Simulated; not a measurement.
# Calculated records

```
! title: NbH2 (Fm-3m): the cell at rest
! method: DFT PBEsol, scalar-relativistic, plane waves, PAW
! program: unnamed code
! settings of one run: cutoff 420 eV, 16×16×16 k-mesh, Methfessel-Paxton occupations, smearing width 0.15 eV
! cost: 3 runs, 5 s in all on 4 threads of Arm Neoverse V2, shared host (the runs of this entry)
! notes: The runs are without spin polarisation, although the cell has an odd electron count.
! space group after relaxation (within 0.01 Å): Fm-3m
! lattice constant a: 4.518 Å
! lattice constant b: 4.518 Å
! lattice constant c: 4.518 Å
! volume per atom: 7.68 Å³
CELL_PARAMETERS angstrom
0.00000 2.25890 2.25890
2.25890 0.00000 2.25890
2.25890 2.25890 0.00000
ATOMIC_POSITIONS crystal
Nb 0.00000 0.00000 0.00000
H 0.25000 0.25000 0.25000
H 0.75000 0.75000 0.75000
```

[Logs are printed without paths, hosts, clocks, repeated set-up lines and the standing remarks that a program may print on its own settings, such as how far it seeks lower states.]

[Hosts, paths, dates, database ids (printed as entryN), source tags and the programs' standing remarks are cut or masked in the printed files.]
